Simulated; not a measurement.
# BaTe: optical spectrum from first principles, part 2 of 2

Wanted: where BaTe starts to absorb, how strongly, and its refractive index. The cell comes from an older database entry, whose edges can differ from later determinations, mostly by under a per cent.

DFT, PBE, plane-wave PAW, default files, scalar-relativistic, independent-particle optical response without local fields.

So far. Step 2 (Ground state and bands): There is a gap, 1.43 eV on the path, so no carriers' term is needed. The cell is left with a pressure of 3.8 GPa, as it stands unrelaxed at this level.

The database entry behind the starting cell differs from later determinations by our own check (about 2.5 % short), so it need not match the best structure at ambient conditions.

## Step 3: Spectrum

The spectrum is a sum over vertical transitions between filled and empty bands at the fixed density, so many empty bands are needed.

This step: DFT, PBE, plane-wave PAW, default files, scalar-relativistic, independent-particle optical response without local fields.

input.yaml reads:

```yaml
crystal:
  lattice:
    - [0.0, 3.41, 3.41]
    - [3.41, 0.0, 3.41]
    - [3.41, 3.41, 0.0]
  atoms:
    - { symbol: Ba, position: [0.0, 0.0, 0.0] }
    - { symbol: Te, position: [0.5, 0.5, 0.5] }
kpoints:
  mp_grid: { grid: [6, 6, 6] }
scf:
  occupations: { method: fixed }
hamiltonian:
  xc: pbe
  pseudopotentials: { kind: paw }
output:
  optics:
    e_range: [0, 20]
    de: 0.05
    sigma: 0.15
    nscf_kmesh: { grid: [8, 8, 8] }
    bands: { spectra_wanted_up_to: 20 }
```

Run with:

```sh
$ dft run input.yaml --threads 4 --pin off --max-ram 8192MiB --backend cpu --events-out ev --progress --plain --runs-dir out
```

Numbers of over 12 decimals in the logs are rounded to 6 here.

What it wrote:

```text
[...]
Crystal: 2 atoms, lattice volume = 79.304 Å³
Basis set: ecut = 420 eV, 1471 PW (Γ)
Bands: 17, of which v1, the nominal top of the filled ones, is band 13 counted from 1 (12 counted from 0)
Symmetry: 48 space group operations
[...]
k-points: 16 of 216
[...]
SCF iter   1: F=—  HF=-12933.042749 eV  |F-HF|=—  |Δ(HF+E_count)|=         —  Δρ=7.91e-4  dr2=1.28e-3  ethr=1.77e-3  ⟨swp⟩=6.1  Hψ=1341  notcnv=0  defer=23
[...]
SCF iter   7: F=-12933.041885 eV  HF=-12933.041885 eV  |F-HF|=0.00e0  |Δ(HF+E_count)|=  1.56e-10  Δρ=3.32e-8  dr2=8.45e-13  ethr=1.00e-12  ⟨swp⟩=6.4  Hψ=1415  notcnv=0
SCF 1 converged in 7 iterations: F = -12933.041885 eV  dr2 = 8.45e-13
[...]
NSCF: frozen V_eff on 29 k-points
output.optics: what the bands over the 52 summed would add to eps1, eps2 and the energy-loss function is held between a lower and an upper bound (6 Lanczos steps). eps1, eps2 and their loss function (loss_summed_bands) are given on every row as the summed bands alone make them. Along an axis, on a row where the two bounds hold the loss function to about 1 % of the greater of itself and 0.5 % of |1/eps|, its cell (loss_completed) is given, with the completed eps1 and eps2 that it is formed of (a cell that is left empty reads nan in the table and null in the record). The two bounds hold it so along every axis on all 401 rows up to 20.000 eV. [rest of the remark cut]
SCF converged after 7 iterations
Free energy (F): -12933.041885 eV
[...]
Internal energy: -12933.041885 eV  (E = F + TS)
E sigma→0 (E₀):  -12933.041885 eV
Fermi energy:    7.232026 eV
[...]
--- Band table (eV; the first three rows and the last of 16) ---
  k-point 0: bands = [... 9 lower, -2.4259, 7.2320, 7.2320, 7.2320, 10.1957, 10.1957, 10.1957, 10.5461]
  k-point 1: bands = [... 9 lower, -2.1529, 6.3955, 6.8211, 6.8211, 10.2507, 10.5491, 10.5491, 11.6390]
  k-point 2: bands = [... 9 lower, -1.6692, 5.2963, 6.2406, 6.2406, 10.6808, 11.4708, 11.4708, 13.0208]
  k-point 15: bands = [... 9 lower, -1.9783, 6.0902, 6.2171, 6.5035, 9.7659, 11.8868, 12.2437, 12.9151]
```

Wall time 5.9 s (4 threads of Intel Xeon 6975P-C (Granite Rapids), shared host); peak memory 0.92 GiB; 22 s of CPU time.

Read-outs, printed or worked out from the files:

* electronic dielectric constant ε∞, mean over x, y and z (by symmetry where fewer were run): 6.988
* absorption onset, first axis (α over 10⁴ cm⁻¹, or the direct gap if that lies higher): 1.769 eV
* main peak of Im epsilon, first axis: 5.148 eV
* photocurrent from vertical transitions in a film 500 nm thick on a perfect mirror (two passes), AM1.5G, no front reflection, all carriers collected: 20.39 mA/cm²
* least direct gap on the mesh: 1.769 eV
* bands summed: 52
* spectra valid up to: 25.61 eV
* program's estimate of the k-sum error in Im epsilon: 0.12 %
* electrons in the f-sum: 20.08

Im ε, any direction against photon energy; read off at these points:

```csv
photon energy (eV),"Im ε, any direction"
1.00,0
1.50,0.00574
2.00,2.54
2.50,3.70
3.00,4.56
3.50,4.84
4.00,6.93
4.50,7.98
5.00,9.27
5.15,9.40
5.50,8.58
6.00,8.38
6.50,6.83
7.00,4.88
7.50,2.62
8.00,1.80
8.50,1.93
9.00,1.49
9.50,1.17
10.00,0.643
10.50,0.432
11.00,0.912
11.20,1.59
11.50,0.964
12.00,0.749
12.50,1.14
13.00,0.842
13.50,1.07
14.00,1.03
14.50,1.25
15.00,1.19
15.50,1.25
16.00,1.50
16.50,1.88
17.00,2.50
17.25,2.61
17.50,2.59
18.00,2.06
18.50,0.565
19.00,0.459
19.50,0.613
20.00,0.777
```

The Re ε, any direction by photon energy:

photon energy (eV), Re ε, any direction and a bar from the least value:
```
        0       6.99 ########################
        1       7.45 #########################
        2       9.68 ##############################
        3       7.87 ##########################
        4       7.32 ########################
        5       4.12 #################
        6      -0.11 #######
        7      -3.01 
        8      -1.59 ###
        9      -1.02 #####
       10      -0.43 ######
       11       1.25 ##########
       12       0.84 #########
       13       0.89 #########
       14       1.02 ##########
       15       1.00 #########
       16       1.20 ##########
       17       0.88 #########
       18      -1.05 #####
       19      -0.21 #######
       20      -0.01 #######
```

Refractive index n and extinction k against photon energy:

```csv
photon energy (eV),n,k
0,2.64,0
1,2.73,0
2,3.14,0.405
3,2.91,0.783
4,2.95,1.18
5,2.67,1.74
6,2.03,2.06
7,1.17,2.09
8,0.636,1.41
9,0.626,1.19
10,0.414,0.776
11,1.18,0.386
12,0.992,0.377
13,1.03,0.410
14,1.11,0.462
15,1.13,0.524
16,1.25,0.602
17,1.33,0.941
18,0.796,1.30
19,0.383,0.599
20,0.619,0.628
```

Values under 1 per cm are given as 1. Table of absorption coefficient, any direction by photon energy:

```
photon energy (eV)  absorption coefficient, any direction (1/cm)
             0.000                                             1
             0.500                                             1
             1.000                                             1
             1.500                                           151
             2.000                                         82080
             2.500                                         1.6e5
             3.000                                         2.4e5
             3.500                                         2.9e5
             4.000                                         4.8e5
             4.500                                         6.5e5
             5.000                                         8.8e5
             5.500                                         1.1e6
             6.000                                         1.3e6
             6.500                                         1.4e6
             7.000                                         1.5e6
             7.500                                         1.3e6
             8.000                                         1.1e6
             8.500                                         1.0e6
             9.000                                         1.1e6
             9.500                                         9.8e5
            10.000                                         7.9e5
            10.500                                         3.6e5
            11.000                                         4.3e5
            11.500                                         7.4e5
            12.000                                         4.6e5
            12.500                                         7.1e5
            13.000                                         5.4e5
            13.500                                         6.5e5
            14.000                                         6.5e5
            14.500                                         8.2e5
            15.000                                         8.0e5
            15.500                                         8.1e5
            16.000                                         9.8e5
            16.500                                         1.2e6
            17.000                                         1.6e6
            17.500                                         2.0e6
            18.000                                         2.4e6
            18.500                                         1.8e6
            19.000                                         1.2e6
            19.500                                         9.5e5
            20.000                                         1.3e6
```

The loss function −Im 1/ε at q → 0, any direction has structure finer than the step of the table below, so its rows give means over 0.5 eV, whole bins alone (the curve runs from 0 to 20 eV). Peaks (eV: height): 10.30: 2.38, 11.60: 1.13, 19.20: 2.14.

Table of loss function −Im 1/ε at q → 0, any direction by energy loss; means over each step:

energy loss (eV), loss function −Im 1/ε at q → 0, any direction and a bar:
```
      1.0       0.00 
      1.5       0.00 
      2.0       0.02 
      2.5       0.04 #
      3.0       0.05 #
      3.5       0.06 #
      4.0       0.07 #
      4.5       0.08 #
      5.0       0.09 ##
      5.5       0.11 ##
      6.0       0.12 ##
      6.5       0.14 ##
      7.0       0.15 ###
      7.5       0.20 ###
      8.0       0.32 ######
      8.5       0.43 #######
      9.0       0.46 ########
      9.5       0.62 ###########
     10.0       1.20 #####################
     10.5       1.65 ############################
     11.0       0.47 ########
     11.5       0.91 ################
     12.0       0.63 ###########
     12.5       0.63 ###########
     13.0       0.58 ##########
     13.5       0.49 ########
     14.0       0.49 ########
     14.5       0.49 ########
     15.0       0.49 ########
     15.5       0.42 #######
     16.0       0.40 #######
     16.5       0.37 ######
     17.0       0.36 ######
     17.5       0.38 #######
     18.0       0.38 ######
     18.5       0.61 ##########
     19.0       1.75 ##############################
     19.5       1.58 ###########################
```

At chosen wavelengths:

```csv
wavelength (nm),n,k,R (%),1/α
1550,2.70,0.000,21.0,over 1 mm
1064,2.77,0.000,22.0,over 1 mm
800,2.93,0.004,24.1,18 µm
633,3.15,0.366,27.4,138 nm
532,3.02,0.572,26.7,74 nm
365,2.90,0.799,26.8,36 nm
308,2.94,1.189,30.6,21 nm
```

Rows near the edge hang on the gap, which this functional as a rule makes too small, and phonon-assisted absorption is left out.

The f-sum over the summed bands holds 20.1 of the cell's 26 electrons outside the frozen cores, 18 of which lie in bands more than 12 eV below the Fermi level, whose transitions come at higher energies. Up to 20 eV the strength has a mean oscillator energy of 6.5 eV, well above the main peak, so higher transitions carry much of it.

## Step 4: Static response with local fields

Perturbation theory gives the static response with local fields and the functional's kernel, and it needs no empty bands.

This step: DFT, PBE, plane-wave PAW, default files, scalar-relativistic, static field response by perturbation theory with local fields.

input.yaml, the sections that differ from step 3:

```yaml
dielectric: {}
# crystal, kpoints, scf, hamiltonian: as in step 3
# output: removed
```

What it wrote:

```text
[...]
Crystal: 2 atoms, lattice volume = 79.304 Å³
Basis set: ecut = 420 eV, 1471 PW (Γ), exchange–correlation on 72×72×72 points (8 copies of the dense FFT grid, shifted against one another)
Bands: 17, of which v1, the nominal top of the filled ones, is band 13 counted from 1 (12 counted from 0)
Symmetry: 48 space group operations
k-points: 30 of 216 (irreducible under 8 space group operations, time reversal used)
[...]
SCF iter   1: F=—  HF=-12933.042847 eV  |F-HF|=—  |Δ(HF+E_count)|=         —  Δρ=7.70e-4  dr2=1.19e-3  ethr=1.77e-3  ⟨swp⟩=6.2  Hψ=2535  notcnv=0  defer=47
[...]
SCF iter   6: F=-12933.041879 eV  HF=-12933.041879 eV  |F-HF|=1.95e-10  |Δ(HF+E_count)|=   6.38e-9  Δρ=3.94e-7  dr2=5.83e-11  ethr=1.00e-12  ⟨swp⟩=5.4  Hψ=3139  notcnv=0
SCF 1 converged in 6 iterations: F = -12933.041879 eV  dr2 = 5.83e-11
[...]
DFPT response loops at Γ: preconditioner auto → none (the input reference at scf.mixing.eps_inf says where Resta's filter doesn't serve); β = 0.50; Broyden in place of MSR1
── the response to a field inside a basis, on 6×6×6 k-points: an SCF that follows is theirs, and a resumed run solves both again ──
Bands: 14, of which v1, the nominal top of the filled ones, is band 13 counted from 1 (12 counted from 0)
k-points: 28 of 216 (irreducible under 12 space group operations)
[...]
Eigensolver: Dense (28 Hₖ)
SCF iter   1: F=—  HF=-12933.039914 eV  |F-HF|=—  |Δ(HF+E_count)|=         —  Δρ=7.57e-5  dr2=2.48e-6  ethr=1.00e-1
[...]
SCF iter   3: F=-12933.039915 eV  HF=-12933.039915 eV  |F-HF|=4.99e-8  |Δ(HF+E_count)|=   4.70e-7  Δρ=1.39e-5  dr2=8.32e-8  ethr=1.41e-9
SCF 1 converged in 3 iterations: F = -12933.039915 eV  dr2 = 8.32e-8
[...]
SCF converged after 6 iterations
Free energy (F): -12933.041879 eV
[...]
Internal energy: -12933.041879 eV  (E = F + TS)
E sigma→0 (E₀):  -12933.041879 eV
Fermi energy:    7.232028 eV
[...]
--- Band table (eV; the first three rows and the last of 30) ---
  k-point 0: bands = [... 9 lower, -2.4259, 7.2320, 7.2320, 7.2320, 10.1957, 10.1957, 10.1957, 10.5461]
  k-point 1: bands = [... 9 lower, -2.1529, 6.3955, 6.8211, 6.8211, 10.2507, 10.5491, 10.5491, 11.6390]
  k-point 2: bands = [... 9 lower, -1.6692, 5.2963, 6.2406, 6.2406, 10.6808, 11.4708, 11.4708, 13.0208]
  k-point 29: bands = [... 9 lower, -1.9783, 6.0902, 6.2171, 6.5035, 9.7659, 11.8868, 12.2437, 12.9151]
--- Dielectric response (ions clamped): 3 representative field directions + reference, inside a basis on a mesh of 216 k-points (Σ response iterations 12) ---
  ε∞ (high-frequency dielectric tensor):
        6.392423     0.000000    -0.000000
        0.000000     6.392423    -0.000000
       -0.000000    -0.000000     6.392423
  Born effective charges Z* (e; rows j = field, columns β = displacement):
    site 0:
         2.58314   -0.00000   -0.00000
        -0.00000    2.58314    0.00000
         0.00000   -0.00000    2.58314
    site 1:
        -2.58314    0.00000    0.00000
         0.00000   -2.58314   -0.00000
        -0.00000    0.00000   -2.58314
  Z* charge neutrality: 3.879e-3 e pre-enforcement
  solved inside a basis spanned on kpoints, on 6×6×6 k-points, its susceptibility summed on 10×10×10: ε∞ is read to err by 2.0e-2, Z* by 2.0e-2 e (field_mesh: kpoints solves on kpoints); Z* is corrected for what the basis lacks
```

Wall time 6.6 s (4 threads); peak memory 0.67 GiB.

This step gave:

```
electronic dielectric constant ε∞, mean over x, y and z (by symmetry where fewer were run) : 6.392
```

ε∞ with local fields:

```
6.39 0.00 0.00
0.00 6.39 0.00
0.00 0.00 6.39
```

Diagonal elements. Born, by row:

```
atom  Z*xx (e)  Z*yy (e)  Z*zz (e)
 Ba1     2.583     2.583     2.583
 Te2    -2.583    -2.583    -2.583
```

Mean Born charges are Ba +2.58 and Te -2.58, against formal valences of +2 and -2. That of Ba exceeds its valence by 29 %, the mark of charge moving along hybridised bonds as the atoms shift.

## Step 5: Summary of results

```json
{
  "gap on the path": "1.43 eV",
  "least direct gap on the path": "1.77 eV",
  "electronic dielectric constant ε∞, mean over x, y and z (by symmetry where fewer were run) (independent particles)": "6.99",
  "absorption onset, first axis (α over 10⁴ cm⁻¹, or the direct gap if that lies higher)": "1.77 eV",
  "main peak of Im epsilon, first axis": "5.15 eV",
  "photocurrent from vertical transitions in a film 500 nm thick on a perfect mirror (two passes), AM1.5G, no front reflection, all carriers collected": "20.4 mA/cm²",
  "electronic dielectric constant ε∞, mean over x, y and z (by symmetry where fewer were run) (static response with local fields)": "6.39"
}
```

**Reading.** At this level (PBE, independent particles) BaTe has ε∞ = 6.99 (6.39 with local fields) and n = 2.70 at 1550 nm; absorption sets in near 1.8 eV, and Im ε peaks at 5.1 eV. The gap is indirect (1.43 eV), so absorption without phonons can begin only at the direct gap of 1.77 eV. Lines 0.15 eV wide carry a tail of absorption under the direct gap, past the threshold already at 1.70 eV. Absorption passes 10⁴ cm⁻¹ from the direct gap on, 1.77 eV, inside the visible range. Distinct maxima of Im ε, read by a parabola through the highest points, lie at 5.15 eV (9.4), 11.22 eV (1.6) and 17.25 eV (2.6). The f-sum over the summed bands holds 20.1 of the cell's 26 electrons outside the frozen cores, 18 of which lie in bands more than 12 eV below the Fermi level, whose transitions come at higher energies. Up to 20 eV the strength has a mean oscillator energy of 6.5 eV, well above the main peak, so higher transitions carry much of it. With local fields and the functional's kernel the static response is 6.39 against 6.99 for independent particles (-9 %). In the base spectrum excitons and phonon-assisted transitions are missing, and so are local fields; PBE gaps are as a rule too small, which pulls the onset down and ε∞ up. In the base run ε includes the program's bounded estimate of what the bands above those summed add. Spin-orbit coupling is left out although heavy atoms are present.

[Logs are printed without paths, hosts, clocks, repeated set-up lines and the standing remarks that a program may print on its own settings, such as how far it seeks lower states.]

[Hosts, paths, dates, database ids (printed as entryN), source tags and the programs' standing remarks are cut or masked in the printed files.]
